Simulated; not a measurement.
# BaBr2 (Pnma): the host for defect calculations, part 3 of 3

Aim: the runs on the perfect crystal BaBr2 (Pnma) that a defect calculation needs first.

Plane-wave PAW DFT, PBEsol; single point of the host's primitive cell on a dense mesh; PAW set soft_1 (the session's first sound run).

So far: Set-up; Primitive cell on a dense mesh; Self-consistent run; Defect free supercell relaxed from its symmetric sites.

## 5. Defect free supercell relaxed from displaced atoms

This step: plane-wave PAW DFT, PBEsol; relaxation of the defect-free supercell from random displacements, a test of the host's stability; PAW set soft_1.

pristine.rattled/input.yaml

```yaml
crystal:
  lattice:
    - [16.3017604028, 0.0, 0.0]
    - [0.0, 14.7175961136, 0.0]
    - [0.0, 0.0, 9.8277446018]
  atoms:
    - { symbol: Ba, position: [0.1237420892, 0.0833333333, 0.8823902652] }
    - { symbol: Ba, position: [0.3762579108, 0.25, 0.1176097348] }
    - { symbol: Ba, position: [0.3737420892, 0.0833333333, 0.6176097348] }
    - { symbol: Ba, position: [0.1262579108, 0.25, 0.3823902652] }
    - { symbol: Br, position: [0.0139387447, 0.0833333333, 0.1691777713] }
    - { symbol: Br, position: [0.4860612553, 0.25, 0.8308222287] }
    - { symbol: Br, position: [0.2639387447, 0.0833333333, 0.3308222287] }
    - { symbol: Br, position: [0.2360612553, 0.25, 0.6691777713] }
    - { symbol: Br, position: [0.1785121668, 0.25, 0.0702294275] }
    - { symbol: Br, position: [0.3214878332, 0.0833333333, 0.9297705725] }
    - { symbol: Br, position: [0.4285121668, 0.25, 0.4297705725] }
    - { symbol: Br, position: [0.0714878332, 0.0833333333, 0.5702294275] }
    - { symbol: Ba, position: [0.1237420892, 0.4166666667, 0.8823902652] }
    - { symbol: Ba, position: [0.3762579108, 0.5833333333, 0.1176097348] }
    - { symbol: Ba, position: [0.3737420892, 0.4166666667, 0.6176097348] }
    - { symbol: Ba, position: [0.1262579108, 0.5833333333, 0.3823902652] }
    - { symbol: Br, position: [0.0139387447, 0.4166666667, 0.1691777713] }
    - { symbol: Br, position: [0.4860612553, 0.5833333333, 0.8308222287] }
    - { symbol: Br, position: [0.2639387447, 0.4166666667, 0.3308222287] }
    - { symbol: Br, position: [0.2360612553, 0.5833333333, 0.6691777713] }
    - { symbol: Br, position: [0.1785121668, 0.5833333333, 0.0702294275] }
    - { symbol: Br, position: [0.3214878332, 0.4166666667, 0.9297705725] }
    - { symbol: Br, position: [0.4285121668, 0.5833333333, 0.4297705725] }
    - { symbol: Br, position: [0.0714878332, 0.4166666667, 0.5702294275] }
    - { symbol: Ba, position: [0.1237420892, 0.75, 0.8823902652] }
    - { symbol: Ba, position: [0.3762579108, 0.9166666667, 0.1176097348] }
    - { symbol: Ba, position: [0.3737420892, 0.75, 0.6176097348] }
    - { symbol: Ba, position: [0.1262579108, 0.9166666667, 0.3823902652] }
    - { symbol: Br, position: [0.0139387447, 0.75, 0.1691777713] }
    - { symbol: Br, position: [0.4860612553, 0.9166666667, 0.8308222287] }
    - { symbol: Br, position: [0.2639387447, 0.75, 0.3308222287] }
    - { symbol: Br, position: [0.2360612553, 0.9166666667, 0.6691777713] }
    - { symbol: Br, position: [0.1785121668, 0.9166666667, 0.0702294275] }
    - { symbol: Br, position: [0.3214878332, 0.75, 0.9297705725] }
    - { symbol: Br, position: [0.4285121668, 0.9166666667, 0.4297705725] }
    - { symbol: Br, position: [0.0714878332, 0.75, 0.5702294275] }
    - { symbol: Ba, position: [0.6237420892, 0.0833333333, 0.8823902652] }
    - { symbol: Ba, position: [0.8762579108, 0.25, 0.1176097348] }
    - { symbol: Ba, position: [0.8737420892, 0.0833333333, 0.6176097348] }
    - { symbol: Ba, position: [0.6262579108, 0.25, 0.3823902652] }
    - { symbol: Br, position: [0.5139387447, 0.0833333333, 0.1691777713] }
    - { symbol: Br, position: [0.9860612553, 0.25, 0.8308222287] }
    - { symbol: Br, position: [0.7639387447, 0.0833333333, 0.3308222287] }
    - { symbol: Br, position: [0.7360612553, 0.25, 0.6691777713] }
    - { symbol: Br, position: [0.6785121668, 0.25, 0.0702294275] }
    - { symbol: Br, position: [0.8214878332, 0.0833333333, 0.9297705725] }
    - { symbol: Br, position: [0.9285121668, 0.25, 0.4297705725] }
    - { symbol: Br, position: [0.5714878332, 0.0833333333, 0.5702294275] }
    - { symbol: Ba, position: [0.6237420892, 0.4166666667, 0.8823902652] }
    - { symbol: Ba, position: [0.8762579108, 0.5833333333, 0.1176097348] }
    - { symbol: Ba, position: [0.8737420892, 0.4166666667, 0.6176097348] }
    - { symbol: Ba, position: [0.6262579108, 0.5833333333, 0.3823902652] }
    - { symbol: Br, position: [0.5139387447, 0.4166666667, 0.1691777713] }
    - { symbol: Br, position: [0.9860612553, 0.5833333333, 0.8308222287] }
    - { symbol: Br, position: [0.7639387447, 0.4166666667, 0.3308222287] }
    - { symbol: Br, position: [0.7360612553, 0.5833333333, 0.6691777713] }
    - { symbol: Br, position: [0.6785121668, 0.5833333333, 0.0702294275] }
    - { symbol: Br, position: [0.8214878332, 0.4166666667, 0.9297705725] }
    - { symbol: Br, position: [0.9285121668, 0.5833333333, 0.4297705725] }
    - { symbol: Br, position: [0.5714878332, 0.4166666667, 0.5702294275] }
    - { symbol: Ba, position: [0.6237420892, 0.75, 0.8823902652] }
    - { symbol: Ba, position: [0.8762579108, 0.9166666667, 0.1176097348] }
    - { symbol: Ba, position: [0.8737420892, 0.75, 0.6176097348] }
    - { symbol: Ba, position: [0.6262579108, 0.9166666667, 0.3823902652] }
    - { symbol: Br, position: [0.5139387447, 0.75, 0.1691777713] }
    - { symbol: Br, position: [0.9860612553, 0.9166666667, 0.8308222287] }
    - { symbol: Br, position: [0.7639387447, 0.75, 0.3308222287] }
    - { symbol: Br, position: [0.7360612553, 0.9166666667, 0.6691777713] }
    - { symbol: Br, position: [0.6785121668, 0.9166666667, 0.0702294275] }
    - { symbol: Br, position: [0.8214878332, 0.75, 0.9297705725] }
    - { symbol: Br, position: [0.9285121668, 0.9166666667, 0.4297705725] }
    - { symbol: Br, position: [0.5714878332, 0.75, 0.5702294275] }
basis:
  ecutwfc: 420
  xc_grid: 2
hamiltonian:
  xc: pbesol
  pseudopotentials: { kind: paw, paw: { folder: soft_1 }, xc_functional: pbe }
kpoints:
  mp_grid: { grid: [1, 1, 1], shift: [0.25, 0.25, 0.25] }
scf:
  occupations: { method: fermi_dirac, width: 0.01 }
  max_iter: 80
output:
  forces: true
relax:
  f_tol: 0.01
  max_steps: 120
  random_displacement: { amplitude: 0.08, seed: 1981 }
checkpoint:
  write: "../pristine.rattled.run"
  compress: false
  write_wavefunctions: false
  write_every: 100000
```

Run with:

```sh
> dft run input.yaml --threads 8 --pin off --max-ram 15073MiB --backend cpu --events-out ev --progress --plain --runs-dir out
```

Numbers of over 12 decimals in the logs are rounded to 6 here.

The log of the run:

```text
[...]
Crystal: 72 atoms, lattice volume = 2357.899 Å³
Basis set: ecut = 420 eV, 46151 PW (Γ), exchange–correlation on 240×200×144 points (8 copies of the dense FFT grid, shifted against one another)
Bands: 360, of which v1, the nominal top of the filled ones, is band 288 counted from 1 (287 counted from 0)
Symmetry: 1 space group operations
k-points: 1
[...]
SCF iter   1: F=—  HF=-272248.271254 eV  |F-HF|=—  |Δ(HF+E_count)|=         —  Δρ=3.49e-2  dr2=7.70e1  ethr=3.10e-3  ⟨swp⟩=10.0  Hψ=1980  notcnv=0  defer=41
[...]
SCF iter   8: F=-272218.808470 eV  HF=-272218.808470 eV  |F-HF|=3.09e-8  |Δ(HF+E_count)|=   7.61e-6  Δρ=2.79e-6  dr2=3.10e-7  ethr=4.34e-10  ⟨swp⟩=3.0  Hψ=940  notcnv=0
SCF 1 converged in 8 iterations: F = -272218.808470 eV  dr2 = 3.10e-7
[...]
relax step   1: F+E_penalty+E_count = -272218.80847033 eV  Δ(F+E_penalty+E_count) = +0.000e0 eV  max|allowed force component| = 5.227e-1 eV/Å  Δτ_max = 0.0000 Å  (8 SCF iters, dr2 threshold 2.50e-6 eV, accepted)
[... the SCF cycles and remarks between the steps are left out from here to the last step ...]
relax step   2: F+E_penalty+E_count = -272219.38355974 eV  Δ(F+E_penalty+E_count) = -5.751e-1 eV  max|allowed force component| = 2.478e-1 eV/Å  Δτ_max = 0.1501 Å  (5 SCF iters, dr2 threshold 1.71e-5 eV, accepted)
relax step   3: F+E_penalty+E_count = -272219.49813719 eV  Δ(F+E_penalty+E_count) = -1.146e-1 eV  max|allowed force component| = 1.556e-2 eV/Å  Δτ_max = 0.0664 Å  (5 SCF iters, dr2 threshold 3.84e-6 eV, accepted)
SCF iter   1: F=—  HF=-272219.501077 eV  |F-HF|=—  |Δ(HF+E_count)|=         —  Δρ=2.58e-4  dr2=3.64e-3  ethr=6.68e-6  ⟨swp⟩=4.0  Hψ=593  notcnv=0  defer=63
[...]
SCF iter   5: F=-272219.499240 eV  HF=-272219.499239 eV  |F-HF|=1.29e-8  |Δ(HF+E_count)|=   3.48e-7  Δρ=9.71e-7  dr2=3.65e-8  ethr=1.74e-11  ⟨swp⟩=4.0  Hψ=1158  notcnv=0
SCF 4 converged in 5 iterations: F = -272219.499240 eV  dr2 = 3.65e-8
relax step   4: F+E_penalty+E_count = -272219.49923950 eV  Δ(F+E_penalty+E_count) = -1.102e-3 eV  max|allowed force component| = 1.763e-3 eV/Å  Δτ_max = 0.0111 Å  (5 SCF iters, accepted)
SCF converged after 5 iterations
Free energy (F): -272219.499240 eV
[...]
Internal energy: -272219.499240 eV  (E = F + TS)
E sigma→0 (E₀):  -272219.499240 eV
Fermi energy:    6.589020 eV
[...]
--- Forces (eV/Å), atoms counted from 1 ---
  atom   1  Ba     0.00146096    -0.00051298     0.00016040
  atom   2  Ba     0.00144757     0.00018567     0.00061666
  atom   3  Ba    -0.00024548    -0.00040842    -0.00009479
  atom   4  Ba     0.00011049     0.00140268    -0.00061513
  atom   5  Br     0.00003435    -0.00060093    -0.00041400
  atom   6  Br     0.00040753    -0.00061085     0.00048234
  atom   7  Br    -0.00089073     0.00123698     0.00011179
  atom   8  Br    -0.00156460     0.00049183    -0.00057996
  atom   9  Br    -0.00086996    -0.00062338     0.00012300
  atom  10  Br     0.00010760    -0.00020731    -0.00001907
  atom  11  Br    -0.00004085    -0.00021549    -0.00013522
  atom  12  Br     0.00032099     0.00127554     0.00033742
  atom  13  Ba     0.00094520    -0.00111229    -0.00044796
  atom  14  Ba    -0.00023066     0.00051742     0.00079657
  atom  15  Ba     0.00157609     0.00084953     0.00028761
  atom  16  Ba    -0.00024950     0.00136495    -0.00081696
  atom  17  Br    -0.00024770    -0.00044603    -0.00027858
  atom  18  Br    -0.00017836    -0.00063359     0.00087363
  atom  19  Br    -0.00020428    -0.00033380     0.00035810
  atom  20  Br    -0.00006335    -0.00111636     0.00027495
  atom  21  Br    -0.00049712    -0.00099350     0.00022660
  atom  22  Br     0.00058642    -0.00017330     0.00006148
  atom  23  Br    -0.00045730     0.00004599     0.00063759
  atom  24  Br    -0.00066218    -0.00002013     0.00039321
  atom  25  Ba    -0.00028903     0.00156626     0.00008958
  atom  26  Ba     0.00111322     0.00013671     0.00027146
  atom  27  Ba     0.00022811     0.00067499    -0.00006858
  atom  28  Ba    -0.00108567     0.00037890     0.00024570
  atom  29  Br     0.00011308    -0.00089533    -0.00057178
  atom  30  Br    -0.00015022    -0.00029813    -0.00066815
  atom  31  Br    -0.00036088    -0.00023253    -0.00011964
  atom  32  Br     0.00015631     0.00083312    -0.00039275
  atom  33  Br    -0.00004873     0.00025583    -0.00019184
  atom  34  Br    -0.00015303    -0.00120299     0.00035671
  atom  35  Br     0.00006208     0.00070834    -0.00023521
  atom  36  Br     0.00081682    -0.00045194     0.00005470
  atom  37  Ba    -0.00017182    -0.00054592    -0.00070840
  atom  38  Ba    -0.00118459     0.00054620    -0.00102561
  atom  39  Ba     0.00006366     0.00082774    -0.00022170
  atom  40  Ba    -0.00046774    -0.00009497     0.00005516
[...]
atom  61  Ba     0.00176373    -0.00062116    -0.00012924
  atom  62  Ba    -0.00037793    -0.00001611    -0.00056365
  atom  63  Ba     0.00021479     0.00149623     0.00032724
  atom  64  Ba     0.00020979     0.00106923    -0.00062088
  atom  65  Br    -0.00000510    -0.00015626    -0.00021550
  atom  66  Br     0.00056651    -0.00023900     0.00030058
  atom  67  Br    -0.00062846     0.00051775     0.00001666
  atom  68  Br    -0.00087216    -0.00003500     0.00017383
  atom  69  Br    -0.00027028    -0.00068728    -0.00036902
  atom  70  Br    -0.00053746    -0.00019114     0.00024408
  atom  71  Br     0.00043578    -0.00025422    -0.00032544
  atom  72  Br    -0.00033361    -0.00006412    -0.00033850
  max |Σ_I F_I| component: 8.14e-5 eV/Å
--- Relaxed structure (4 steps of the walk, 4 accepted, 0 SCFs on fresh bases) ---
  F+E_penalty+E_count = -272219.49923950 eV   max|allowed force component| = 1.763e-3 eV/Å
  atoms:
    - { symbol: Ba, position: [0.124283, 0.083046, 0.882644] }
    - { symbol: Ba, position: [0.376827, 0.249735, 0.117861] }
    - { symbol: Ba, position: [0.374408, 0.082902, 0.618084] }
    - { symbol: Ba, position: [0.126914, 0.249506, 0.382701] }
    - { symbol: Br, position: [0.014442, 0.083059, 0.169689] }
    - { symbol: Br, position: [0.486695, 0.249738, 0.830890] }
    - { symbol: Br, position: [0.264490, 0.082782, 0.331006] }
    - { symbol: Br, position: [0.236829, 0.249477, 0.669596] }
    - { symbol: Br, position: [0.179104, 0.249698, 0.070482] }
    - { symbol: Br, position: [0.322034, 0.083006, 0.930208] }
    - { symbol: Br, position: [0.429046, 0.249582, 0.430082] }
    - { symbol: Br, position: [0.072067, 0.082860, 0.570476] }
    - { symbol: Ba, position: [0.124239, 0.416426, 0.882805] }
    - { symbol: Ba, position: [0.376891, 0.583047, 0.117817] }
    - { symbol: Ba, position: [0.374227, 0.416248, 0.617843] }
    - { symbol: Ba, position: [0.126870, 0.582960, 0.382598] }
    - { symbol: Br, position: [0.014445, 0.416419, 0.169710] }
    - { symbol: Br, position: [0.486729, 0.583106, 0.830823] }
    - { symbol: Br, position: [0.264414, 0.416306, 0.330897] }
    - { symbol: Br, position: [0.236757, 0.583116, 0.669552] }
    - { symbol: Br, position: [0.179139, 0.583121, 0.070422] }
    - { symbol: Br, position: [0.321989, 0.416403, 0.930025] }
    - { symbol: Br, position: [0.429091, 0.582956, 0.430030] }
    - { symbol: Br, position: [0.072247, 0.416268, 0.570495] }
    - { symbol: Ba, position: [0.124376, 0.749695, 0.882457] }
    - { symbol: Ba, position: [0.376761, 0.916415, 0.118197] }
    - { symbol: Ba, position: [0.374397, 0.749565, 0.618012] }
    - { symbol: Ba, position: [0.126820, 0.916245, 0.382571] }
    - { symbol: Br, position: [0.014417, 0.749708, 0.169550] }
    - { symbol: Br, position: [0.486770, 0.916468, 0.831177] }
    - { symbol: Br, position: [0.264460, 0.749715, 0.331022] }
    - { symbol: Br, position: [0.236758, 0.916189, 0.669581] }
    - { symbol: Br, position: [0.179035, 0.916327, 0.070388] }
    - { symbol: Br, position: [0.322125, 0.749804, 0.930177] }
    - { symbol: Br, position: [0.429205, 0.916257, 0.430292] }
    - { symbol: Br, position: [0.071993, 0.749636, 0.570367] }
    - { symbol: Ba, position: [0.624328, 0.083117, 0.882737] }
    - { symbol: Ba, position: [0.876825, 0.249757, 0.118220] }
    - { symbol: Ba, position: [0.874316, 0.082916, 0.618094] }
    - { symbol: Ba, position: [0.626815, 0.249647, 0.382544] }
    - { symbol: Br, position: [0.514442, 0.083071, 0.169652] }
    - { symbol: Br, position: [0.986736, 0.249742, 0.831128] }
    - { symbol: Br, position: [0.764429, 0.083127, 0.331027] }
    - { symbol: Br, position: [0.736747, 0.249730, 0.669618] }
    - { symbol: Br, position: [0.679068, 0.249827, 0.070388] }
    - { symbol: Br, position: [0.822062, 0.083132, 0.930279] }
    - { symbol: Br, position: [0.929198, 0.249591, 0.430333] }
    - { symbol: Br, position: [0.572158, 0.083000, 0.570503] }
    - { symbol: Ba, position: [0.624386, 0.416411, 0.882333] }
    - { symbol: Ba, position: [0.876781, 0.583079, 0.118034] }
    - { symbol: Ba, position: [0.874468, 0.416252, 0.618058] }
    - { symbol: Ba, position: [0.626842, 0.582933, 0.382572] }
    - { symbol: Br, position: [0.514382, 0.416349, 0.169338] }
    - { symbol: Br, position: [0.986706, 0.583060, 0.830970] }
    - { symbol: Br, position: [0.764493, 0.416287, 0.330961] }
    - { symbol: Br, position: [0.736785, 0.582763, 0.669514] }
    - { symbol: Br, position: [0.679032, 0.583018, 0.070365] }
    - { symbol: Br, position: [0.822116, 0.416380, 0.930208] }
    - { symbol: Br, position: [0.929153, 0.582896, 0.430165] }
    - { symbol: Br, position: [0.571969, 0.416284, 0.570259] }
    - { symbol: Ba, position: [0.624250, 0.749799, 0.882758] }
    - { symbol: Ba, position: [0.876889, 0.916386, 0.117954] }
    - { symbol: Ba, position: [0.874290, 0.749514, 0.617962] }
    - { symbol: Ba, position: [0.626906, 0.916301, 0.382713] }
    - { symbol: Br, position: [0.514430, 0.749728, 0.169661] }
    - { symbol: Br, position: [0.986695, 0.916395, 0.830981] }
    - { symbol: Br, position: [0.764455, 0.749531, 0.330957] }
    - { symbol: Br, position: [0.736804, 0.916299, 0.669630] }
    - { symbol: Br, position: [0.679147, 0.916427, 0.070553] }
    - { symbol: Br, position: [0.822027, 0.749711, 0.930132] }
    - { symbol: Br, position: [0.929014, 0.916285, 0.430176] }
    - { symbol: Br, position: [0.572181, 0.749606, 0.570503] }
```

It took 2.5 min on 8 threads of Arm Neoverse N1, shared host; peak memory 4.2 GiB.

Relaxation path:

```csv
step,energy less that of the first step (eV),largest force component (eV/Å)
1,0.0000,0.5227
2,-0.5751,0.2478
3,-0.6897,0.0156
4,-0.6908,0.0018
```

The relaxation ends 9.6 meV an atom lower than the displaced start, with a largest force component of 0.0018 eV/Å.

## 6. Outcome

```yaml
supercell_relaxed_in_its_symmetry_less_the_displaced_and_relaxed_one: 0.000 eV
energy_an_atom_at_one_point_at_less_that_on_the_dense_mesh: 0.000 eV
```

In words: Step 5: The energy fell by 0.691 eV from the randomly displaced start; the atoms end within 0.005 Å of the sites as typed, once the mean shift is taken out. The displaced cell ends within 0.01 eV of the symmetric one relaxed in its symmetry, so no lower structure shows in this supercell. All at zero temperature.

[Logs are printed without paths, hosts, clocks, repeated set-up lines and the standing remarks that a program may print on its own settings, such as how far it seeks lower states.]

[Hosts, paths, dates, database ids (printed as entryN), source tags and the programs' standing remarks are cut or masked in the printed files.]

[Runs of the host that timed out are not shown.]

[For some hosts the program warned that the k-mesh of the response run may be too coarse for force constants and the static dielectric constant; such warnings are not always shown.]
